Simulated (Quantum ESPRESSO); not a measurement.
# KNi2S2: spin-resolved density of states

Aim: the densities of states of KNi2S2 in the lowest state of several starts.

Method: PBE with U = 4.8 eV on Ni d (ortho-atomic projectors); plane waves with GBRV 1.5 PBE potentials, no spin-orbit coupling, in Quantum ESPRESSO 7.5.

## (1) The structure

Symmetry: I4/mmm, No. 139, tetragonal system. The conventional cell has a = 3.791 Å, b = 3.791 Å, c = 12.829 Å, α = 90.00°, β = 90.00°, γ = 90.00°. Nearest to K lie 8 S at 3.23 Å. Nearest to Ni lie 4 S at 2.36 Å. S has 4 Ni at 2.36 Å and 4 K at 3.23 Å nearest. Farther neighbours and most contacts between anions are not listed.

The cell comes from the Crystallography Open Database.

## (2) Ground-state run

This state came out lowest in a comparison of starts that is told elsewhere.

pw.in reads:

```
&CONTROL
  calculation = 'scf'
  prefix = 'pwscf'
  outdir = './tmp'
  pseudo_dir = './pseudo'
  disk_io = 'low'
/
&SYSTEM
  ibrav = 0
  celldm(1) = 8
  nat = 5
  ntyp = 4
  ecutwfc = 40
  ecutrho = 280
  nbnd = 42
  occupations = 'smearing'
  smearing = 'fd'
  degauss = 0.00734986
  nspin = 2
  starting_magnetization(1) = 0
  starting_magnetization(2) = 0.1111
  starting_magnetization(3) = -0.1111
  starting_magnetization(4) = 0
/
&ELECTRONS
  conv_thr = 1d-08
  electron_maxstep = 150
  mixing_beta = 0.3
/
ATOMIC_SPECIES
K      39.0983 k_pbe_v1.4.uspp.F.UPF
Ni1    58.6934 ni_pbe_v1.4.uspp.F.UPF
Ni2    58.6934 ni_pbe_v1.4.uspp.F.UPF
S      32.0600 s_pbe_v1.4.uspp.F.UPF
CELL_PARAMETERS alat
  -0.4477469836535    0.4477469836535    1.5152060283015
   0.4477469836535   -0.4477469836535    1.5152060283015
   0.4477469836535    0.4477469836535   -1.5152060283015
ATOMIC_POSITIONS crystal
K       0.0000000000    0.0000000000    0.0000000000
Ni1     0.7500000000    0.2500000000    0.5000000000
Ni2     0.2500000000    0.7500000000    0.5000000000
S       0.3600000000    0.3600000000    0.0000000000
S       0.6400000000    0.6400000000    0.0000000000
K_POINTS automatic
8 8 8 0 0 0
HUBBARD {ortho-atomic}
U Ni1-3d 4.8000
U Ni2-3d 4.8000
```

On the command line:

```sh
OMP_NUM_THREADS=1 mpirun -n 4 pw.x -nk 4 -in pw.in > pw.out
```

The log of the run:

```text
Program PWSCF v.7.5 starts

     Message from routine setup:
     using ibrav=0 with symmetry is DISCOURAGED, use correct ibrav instead

     K-points division:     npool     =       4
     Subspace diagonalization in iterative solution of the eigenvalue problem:

     bravais-lattice index     =            0
     lattice parameter (alat)  =       8.0000  a.u.
     unit-cell volume          =     622.1097 (a.u.)^3
     number of atoms/cell      =            5
     number of atomic types    =            4
     number of electrons       =        57.00
     number of Kohn-Sham states=           42
     kinetic-energy cutoff     =      40.0000  Ry
     charge density cutoff     =     280.0000  Ry
     scf convergence threshold =      1.0E-08
     mixing beta               =       0.3000
     number of iterations used =            8  plain     mixing
     Exchange-correlation=  SLA  PW   PBX  PBC
                           (   1   4   3   4   0   0   0)
     Hubbard projectors: ortho-atomic
     Hubbard parameters of DFT+U (Dudarev formulation) in eV:
     U(Ni1-3d) =  4.8000
     U(Ni2-3d) =  4.8000

     Internal variables: lda_plus_u =T, lda_plus_u_kind = 0

     Internal variables: orbital_resolved =F, hub_pot_fix =F, apply_U = F

     celldm(1)=   8.000000  celldm(2)=   0.000000  celldm(3)=   0.000000
     celldm(4)=   0.000000  celldm(5)=   0.000000  celldm(6)=   0.000000

     crystal axes: (cart. coord. in units of alat)
               a(1) = (  -0.447747   0.447747   1.515206 )
               a(2) = (   0.447747  -0.447747   1.515206 )
               a(3) = (   0.447747   0.447747  -1.515206 )

     reciprocal axes: (cart. coord. in units 2 pi/alat)
               b(1) = ( -0.000000  1.116702  0.329988 )
               b(2) = (  1.116702 -0.000000  0.329988 )
               b(3) = (  1.116702  1.116702  0.000000 )

     PseudoPot. # 1 for K  read from file:
     k_pbe_v1.4.uspp.F.UPF
     Pseudo is Ultrasoft + core correction, Zval =  9.0

     PseudoPot. # 2 for Ni read from file:
     ni_pbe_v1.4.uspp.F.UPF
     Pseudo is Ultrasoft + core correction, Zval = 18.0

     PseudoPot. # 3 for Ni read from file:
     ni_pbe_v1.4.uspp.F.UPF
     Pseudo is Ultrasoft + core correction, Zval = 18.0

     PseudoPot. # 4 for S  read from file:
     s_pbe_v1.4.uspp.F.UPF
     Pseudo is Ultrasoft + core correction, Zval =  6.0

     atomic species   valence    mass     pseudopotential
     K                 9.00    39.09830     K ( 1.00)
     Ni1              18.00    58.69340     Ni( 1.00)
     Ni2              18.00    58.69340     Ni( 1.00)
     S                 6.00    32.06000     S ( 1.00)

     Starting magnetic structure
     atomic species   magnetization
     K               0.000
     Ni1             0.111
     Ni2            -0.111
     S               0.000

      8 Sym. Ops. (no inversion) found

   Cartesian axes

     site n.     atom                  positions (alat units)
         1        K      tau(   1) = (   0.0000000   0.0000000   0.0000000  )
         2        Ni1    tau(   2) = (   0.0000000   0.4477470   0.7576030  )
         3        Ni2    tau(   3) = (   0.4477470  -0.0000000   0.7576030  )
         4        S      tau(   4) = (   0.0000000  -0.0000000   1.0909483  )
         5        S      tau(   5) = (   0.0000000   0.0000000   1.9394637  )

     number of k points=    59  Fermi-Dirac smearing, width (Ry)=  0.0073
                       cart. coord. in units 2pi/alat
        k(    1) = (   0.0000000   0.0000000   0.0000000), wk =   0.0019531
        k(    2) = (   0.1395878   0.1395878   0.0000000), wk =   0.0078125
        k(    3) = (   0.2791755   0.2791755   0.0000000), wk =   0.0078125
        k(    4) = (   0.4187633   0.4187633   0.0000000), wk =   0.0078125
        k(    5) = (  -0.5583511  -0.5583511   0.0000000), wk =   0.0039062
        [... 54 further k-points ...]

     Dense  grid:    49161 G-vectors     FFT dimensions: (  72,  72,  72)

     Smooth grid:    21333 G-vectors     FFT dimensions: (  54,  54,  54)

     Check: negative core charge=   -0.000007
     Generating pointlists ...
     new r_m :   0.3144 (alat units)  2.5153 (a.u.) for type    1
     new r_m :   0.2303 (alat units)  1.8421 (a.u.) for type    2
     new r_m :   0.2303 (alat units)  1.8421 (a.u.) for type    3
     new r_m :   0.2303 (alat units)  1.8421 (a.u.) for type    4

     Initial potential from superposition of free atoms

     starting charge      52.4965, renormalised to      57.0000

     STARTING HUBBARD OCCUPATIONS:

     =================== HUBBARD OCCUPATIONS ===================
     ------------------------ ATOM    2 ------------------------
     Tr[ns(  2)] (up, down, total) =   5.00000  3.00000  8.00000
     Atomic magnetic moment for atom   2 =   2.00000
     [... lines left out ...]
     ------------------------ ATOM    3 ------------------------
     Tr[ns(  3)] (up, down, total) =   3.00000  5.00000  8.00000
     Atomic magnetic moment for atom   3 =  -2.00000
     [... lines left out ...]
     Number of occupied Hubbard levels =   16.0000

     Atomic wfc used for Hubbard projectors are orthogonalized

     Starting wfcs are   42 randomized atomic wfcs

     Self-consistent Calculation

     iteration #  1     ecut=    40.00 Ry     beta= 0.30
     Davidson diagonalization with overlap
     ethr =  1.00E-02,  avg # of iterations =  6.4

     =================== HUBBARD OCCUPATIONS ===================
     ------------------------ ATOM    2 ------------------------
     Tr[ns(  2)] (up, down, total) =   1.56602  0.67518  2.24120
     Atomic magnetic moment for atom   2 =   0.89083
     [... lines left out ...]
     ------------------------ ATOM    3 ------------------------
     Tr[ns(  3)] (up, down, total) =   0.67489  1.56613  2.24102
     Atomic magnetic moment for atom   3 =  -0.89124
     [... lines left out ...]
     Number of occupied Hubbard levels =    4.4822

     total energy              =    -763.24733474 Ry
     estimated scf accuracy    <      85.20337214 Ry

     total magnetization       =     0.00 Bohr mag/cell
     absolute magnetization    =     2.22 Bohr mag/cell

     iteration #  2     ecut=    40.00 Ry     beta= 0.30
     Davidson diagonalization with overlap
     ethr =  1.00E-02,  avg # of iterations =  4.7

     total energy              =    -786.95660421 Ry
     estimated scf accuracy    <      60.44526403 Ry

     total magnetization       =     0.00 Bohr mag/cell
     absolute magnetization    =     0.25 Bohr mag/cell

     [... further iterations left out ...]

     iteration # 21     ecut=    40.00 Ry     beta= 0.30
     Davidson diagonalization with overlap
     ethr =  7.92E-11,  avg # of iterations =  3.0

     total energy              =    -791.60046823 Ry
     estimated scf accuracy    <       0.00000002 Ry

     total magnetization       =    -0.00 Bohr mag/cell
     absolute magnetization    =     2.46 Bohr mag/cell

     iteration # 22     ecut=    40.00 Ry     beta= 0.30
     Davidson diagonalization with overlap
     ethr =  3.74E-11,  avg # of iterations =  2.3

     Magnetic moment per site  (integrated on atomic sphere of radius R)
     atom   1 (R=0.314)  charge=  7.9611  magn= -0.0000
     atom   2 (R=0.230)  charge= 16.3506  magn=  1.1207
     atom   3 (R=0.230)  charge= 16.3505  magn= -1.1209
     atom   4 (R=0.230)  charge=  4.0039  magn= -0.0000
     atom   5 (R=0.230)  charge=  4.0039  magn= -0.0000

     End of self-consistent calculation

     =================== HUBBARD OCCUPATIONS ===================
     ------------------------ ATOM    2 ------------------------
     Tr[ns(  2)] (up, down, total) =   4.84959  3.72322  8.57281
     Atomic magnetic moment for atom   2 =   1.12637
     [... lines left out ...]
     ------------------------ ATOM    3 ------------------------
     Tr[ns(  3)] (up, down, total) =   3.72307  4.84962  8.57269
     Atomic magnetic moment for atom   3 =  -1.12655
     [... lines left out ...]
     Number of occupied Hubbard levels =   17.1455

     Number of k-points >= 100: set verbosity='high' to print the bands.

     the Fermi energy is     8.9506 ev

!    total energy              =    -791.60046847 Ry
     estimated scf accuracy    <          3.5E-09 Ry
     smearing contrib. (-TS)   =      -0.00610127 Ry
     internal energy E=F+TS    =    -791.59436721 Ry

     The total energy is F=E-TS. E is the sum of the following terms:
     one-electron contribution =    -742.93118253 Ry
     hartree contribution      =     393.94828268 Ry
     xc contribution           =     -97.37998955 Ry
     ewald contribution        =    -345.49353848 Ry
     Hubbard energy            =       0.26206067 Ry

     total magnetization       =    -0.00 Bohr mag/cell
     absolute magnetization    =     2.46 Bohr mag/cell

     convergence has been achieved in  22 iterations

=------------------------------------------------------------------------------=
   JOB DONE.
=------------------------------------------------------------------------------=
```

The job ended after 5.2 min (4 MPI ranks of Arm Neoverse V2, shared host; peak memory 0.88 GiB).

Spin moment in the atom's sphere by atom:

```csv
atom,spin moment in the atom's sphere (μB)
K1,0.00
Ni2,1.12
Ni3,-1.12
S4,0.00
S5,0.00
```

This step gave:

```
smearing term TS       : 0.08301 eV
magnetization          : 0 μB
absolute magnetization : 2.462 μB
final state            : antiferromagnetic
```

## (3) Post-processing

projwfc.in reads:

```
&PROJWFC
  prefix = 'pwscf'
  outdir = './tmp'
  filpdos = 'pdos'
  ngauss = 0
  degauss = 0.01
  DeltaE = 0.05
  Emin = -0.05
  Emax = 13.95
/
```

On the command line:

```sh
OMP_NUM_THREADS=1 mpirun -n 4 projwfc.x -nk 4 -in projwfc.in > projwfc.out
```

The log of the run:

```text
[banner, memory and clock lines left out]
Program PROJWFC v.7.5 starts

     [... lines left out ...]
     IMPORTANT: XC functional enforced from input :
     Exchange-correlation= PBE
                           (   1   4   3   4   0   0   0)
     Any further DFT definition will be discarded
     Please, verify this is what you really want

     G-vector sticks info

     Check: negative core charge=   -0.000007

     Gaussian broadening (read from input): ngauss,degauss=   0    0.010000

     Calling projwave ....

  Problem Sizes
  natomwfc =           42
  nbnd     =           42
  nkstot   =          118
  npwx     =         2678
  nkb      =           90

     Atomic states used for projection
     (read from pseudopotential files):

     state #   1: atom   1 (K  ), wfc  1 (l=0 m= 1)
     state #   2: atom   1 (K  ), wfc  2 (l=1 m= 1)
     state #   3: atom   1 (K  ), wfc  2 (l=1 m= 2)
     state #   4: atom   1 (K  ), wfc  2 (l=1 m= 3)
     state #   5: atom   1 (K  ), wfc  3 (l=0 m= 1)
     state #   6: atom   1 (K  ), wfc  4 (l=1 m= 1)
     state #   7: atom   1 (K  ), wfc  4 (l=1 m= 2)
     state #   8: atom   1 (K  ), wfc  4 (l=1 m= 3)
     state #   9: atom   2 (Ni1), wfc  1 (l=0 m= 1)
     state #  10: atom   2 (Ni1), wfc  2 (l=1 m= 1)
     state #  11: atom   2 (Ni1), wfc  2 (l=1 m= 2)
     state #  12: atom   2 (Ni1), wfc  2 (l=1 m= 3)
     state #  13: atom   2 (Ni1), wfc  3 (l=2 m= 1)
     state #  14: atom   2 (Ni1), wfc  3 (l=2 m= 2)
     state #  15: atom   2 (Ni1), wfc  3 (l=2 m= 3)
     state #  16: atom   2 (Ni1), wfc  3 (l=2 m= 4)
     state #  17: atom   2 (Ni1), wfc  3 (l=2 m= 5)
     state #  18: atom   2 (Ni1), wfc  4 (l=0 m= 1)
     state #  19: atom   2 (Ni1), wfc  5 (l=1 m= 1)
     state #  20: atom   2 (Ni1), wfc  5 (l=1 m= 2)
     state #  21: atom   2 (Ni1), wfc  5 (l=1 m= 3)
     state #  22: atom   3 (Ni2), wfc  1 (l=0 m= 1)
     state #  23: atom   3 (Ni2), wfc  2 (l=1 m= 1)
     state #  24: atom   3 (Ni2), wfc  2 (l=1 m= 2)
     state #  25: atom   3 (Ni2), wfc  2 (l=1 m= 3)
     state #  26: atom   3 (Ni2), wfc  3 (l=2 m= 1)
     state #  27: atom   3 (Ni2), wfc  3 (l=2 m= 2)
     state #  28: atom   3 (Ni2), wfc  3 (l=2 m= 3)
     state #  29: atom   3 (Ni2), wfc  3 (l=2 m= 4)
     state #  30: atom   3 (Ni2), wfc  3 (l=2 m= 5)
     state #  31: atom   3 (Ni2), wfc  4 (l=0 m= 1)
     state #  32: atom   3 (Ni2), wfc  5 (l=1 m= 1)
     state #  33: atom   3 (Ni2), wfc  5 (l=1 m= 2)
     state #  34: atom   3 (Ni2), wfc  5 (l=1 m= 3)
     state #  35: atom   4 (S  ), wfc  1 (l=0 m= 1)
     state #  36: atom   4 (S  ), wfc  2 (l=1 m= 1)
     state #  37: atom   4 (S  ), wfc  2 (l=1 m= 2)
     state #  38: atom   4 (S  ), wfc  2 (l=1 m= 3)
     state #  39: atom   5 (S  ), wfc  1 (l=0 m= 1)
     state #  40: atom   5 (S  ), wfc  2 (l=1 m= 1)
     state #  41: atom   5 (S  ), wfc  2 (l=1 m= 2)
     state #  42: atom   5 (S  ), wfc  2 (l=1 m= 3)

 [... projections of the bands left out ...]

Lowdin Charges:

     Atom #   1: total charge =   8.8531, s =  2.1329, p =  6.7202, d =  0.0000,
                 spin up      =   4.4266, s =  1.0664,
                 spin up      =   4.4266, p =  3.3601, pz=  1.1259, px=  1.1171, py=  1.1171,
                 spin up      =   4.4266, d =  0.0000, dz2=  0.0000, dxz=  0.0000, dyz=  0.0000, dx2-y2=  0.0000, dxy=  0.0000,
                 spin down    =   4.4266, s =  1.0664,
                 spin down    =   4.4266, p =  3.3601, pz=  1.1259, px=  1.1171, py=  1.1171,
                 spin down    =   4.4266, d =  0.0000, dz2=  0.0000, dxz=  0.0000, dyz=  0.0000, dx2-y2=  0.0000, dxy=  0.0000,
                 polarization =  -0.0000, s = -0.0000, p = -0.0000, d =  0.0000,
     Atom #   2: total charge =  18.1030, s =  2.4129, p =  7.1173, d =  8.5728,
                 spin up      =   9.6327, s =  1.2111,
                 spin up      =   9.6327, p =  3.5720, pz=  1.1977, px=  1.1871, py=  1.1871,
                 spin up      =   9.6327, d =  4.8496, dz2=  0.9776, dxz=  0.9783, dyz=  0.9783, dx2-y2=  0.9586, dxy=  0.9568,
                 spin down    =   8.4703, s =  1.2018,
                 spin down    =   8.4703, p =  3.5453, pz=  1.2030, px=  1.1712, py=  1.1712,
                 spin down    =   8.4703, d =  3.7232, dz2=  0.9662, dxz=  0.4191, dyz=  0.4191, dx2-y2=  0.9618, dxy=  0.9570,
                 polarization =   1.1623, s =  0.0093, p =  0.0266, d =  1.1264,
     Atom #   3: total charge =  18.1029, s =  2.4129, p =  7.1173, d =  8.5727,
                 spin up      =   8.4702, s =  1.2018,
                 spin up      =   8.4702, p =  3.5453, pz=  1.2030, px=  1.1712, py=  1.1712,
                 spin up      =   8.4702, d =  3.7231, dz2=  0.9662, dxz=  0.4190, dyz=  0.4190, dx2-y2=  0.9618, dxy=  0.9570,
                 spin down    =   9.6327, s =  1.2111,
                 spin down    =   9.6327, p =  3.5720, pz=  1.1977, px=  1.1871, py=  1.1871,
                 spin down    =   9.6327, d =  4.8496, dz2=  0.9777, dxz=  0.9783, dyz=  0.9783, dx2-y2=  0.9586, dxy=  0.9568,
                 polarization =  -1.1625, s = -0.0093, p = -0.0266, d = -1.1266,
     Atom #   4: total charge =   5.8513, s =  1.5368, p =  4.3144, d =  0.0000,
                 spin up      =   2.9256, s =  0.7684,
                 spin up      =   2.9256, p =  2.1572, pz=  0.7476, px=  0.6884, py=  0.7213,
                 spin up      =   2.9256, d =  0.0000, dz2=  0.0000, dxz=  0.0000, dyz=  0.0000, dx2-y2=  0.0000, dxy=  0.0000,
                 spin down    =   2.9256, s =  0.7684,
                 spin down    =   2.9256, p =  2.1572, pz=  0.7476, px=  0.7213, py=  0.6884,
                 spin down    =   2.9256, d =  0.0000, dz2=  0.0000, dxz=  0.0000, dyz=  0.0000, dx2-y2=  0.0000, dxy=  0.0000,
                 polarization =   0.0000, s = -0.0000, p =  0.0000, d =  0.0000,
     Atom #   5: total charge =   5.8513, s =  1.5368, p =  4.3144, d =  0.0000,
                 spin up      =   2.9256, s =  0.7684,
                 spin up      =   2.9256, p =  2.1572, pz=  0.7476, px=  0.7213, py=  0.6884,
                 spin up      =   2.9256, d =  0.0000, dz2=  0.0000, dxz=  0.0000, dyz=  0.0000, dx2-y2=  0.0000, dxy=  0.0000,
                 spin down    =   2.9256, s =  0.7684,
                 spin down    =   2.9256, p =  2.1572, pz=  0.7476, px=  0.6884, py=  0.7213,
                 spin down    =   2.9256, d =  0.0000, dz2=  0.0000, dxz=  0.0000, dyz=  0.0000, dx2-y2=  0.0000, dxy=  0.0000,
                 polarization =   0.0000, s = -0.0000, p =  0.0000, d =  0.0000,
     Spilling Parameter:   0.0042
```

Run time: 2.9 s. Hardware: 4 MPI ranks; peak memory 0.34 GiB; 12 s of CPU time.

The density of states has structure finer than the step of the table below, so its rows give means over 0.5 eV, whole bins alone (the curve runs from -9.00 to 5.05 eV). Peaks (eV: height): up -5.50: 4.19, -4.40: 3.5, -4.05: 4.18, -3.50: 4.01; down -5.50: 4.19, -4.45: 3.5, -4.05: 4.18, -3.50: 4.01; K1 p up -5.05: 0.0639, -2.20: 0.0428, 3.90: 0.175, 4.75: 0.209; K1 p down -5.05: 0.0638, -2.20: 0.0428, 3.90: 0.175, 4.75: 0.209; Ni2 d up -5.50: 2.37, -4.45: 2.13, -4.05: 1.62, -2.25: 0.939.

Gaussian broadening of 0.136 eV on the SCF mesh. Density of states against energy, zero at the Fermi level; means over each step; 7 of 10 lines; values in states/eV/cell:

```csv
energy (eV),up,down,K1 p up,K1 p down,Ni2 d up,Ni2 d down,Ni3 d up
-7.0,0,0,0,0,0,0,0
-6.5,0.0107,0.0107,8.7e-5,8.7e-5,0.00265,0.00116,0.00116
-6.0,1.96,1.96,0.0352,0.0353,0.618,0.138,0.138
-5.5,3.53,3.53,0.0459,0.0459,1.81,0.169,0.170
-5.0,2.96,2.96,0.0496,0.0495,1.48,0.264,0.264
-4.5,3.19,3.19,0.0196,0.0196,1.83,0.424,0.424
-4.0,3.55,3.55,0.0253,0.0253,1.35,0.917,0.917
-3.5,3.48,3.47,0.0184,0.0184,0.615,1.41,1.41
-3.0,1.27,1.27,0.00563,0.00563,0.293,0.653,0.653
-2.5,2.35,2.35,0.0194,0.0194,0.667,0.742,0.741
-2.0,2.06,2.06,0.0227,0.0227,0.498,0.734,0.734
-1.5,1.82,1.82,0.0187,0.0187,0.274,0.678,0.677
-1.0,1.48,1.47,0.0136,0.0136,0.143,0.429,0.429
-0.5,0.785,0.785,0.00608,0.00607,0.0362,0.454,0.453
0.0,1.29,1.29,0.00822,0.00822,0.0436,0.947,0.947
0.5,1.45,1.45,0.00857,0.00857,0.0399,1.01,1.01
1.0,0.794,0.792,0.00306,0.00305,0.0152,0.516,0.516
1.5,0.00636,0.00635,2.0e-5,2.0e-5,8.9e-5,0.00387,0.00388
2.0,0.0129,0.0129,4.4e-4,4.4e-4,0,5.1e-6,5.1e-6
2.5,0.0699,0.0699,0.00728,0.00728,7.5e-5,1.8e-4,1.8e-4
3.0,0.212,0.212,0.0286,0.0286,8.3e-4,0.00235,0.00235
3.5,0.944,0.944,0.108,0.108,0.00863,0.0285,0.0285
4.0,1.75,1.75,0.164,0.164,0.0216,0.0697,0.0697
4.5,1.83,1.83,0.158,0.158,0.0230,0.0647,0.0647
```

## (4) Results

```json
{
  "state": "antiferromagnetic",
  "largest moment in a sphere": "1.12 μB"
}
```

In words: Distinct peaks of the density of states (up) stand at -5.50, -4.40, -4.05, -3.50 and -2.25 eV; the one at -5.50 eV is strongest. These are Kohn–Sham states without spin–orbit coupling, on the mesh of the self-consistent run. The moments are opposed on like sites, so the totals of the two spins are equal and the projections on single atoms show the splitting. Energies are free energies at an electronic temperature of 1160 K, which lowers moments and differences where the moments are itinerant. Degenerate orbitals of a corrected shell are partly filled. Whether a state of lower symmetry lies under this one was not tested; under a U it often does.

[Logs and program files are shortened in this print: banners, set-up blocks, solver, clock and traceback lines can be left out without a mark of their own.]

[Logs are printed without paths, hosts, clocks, repeated set-up lines and the standing remarks that a program may print on its own settings, such as how far it seeks lower states.]

[Hosts, paths, dates, database ids (printed as entryN), source tags and the programs' standing remarks are cut or masked in the printed files.]

[Where a cell is said to come from a database of computed structures, the database is the Materials Project.]
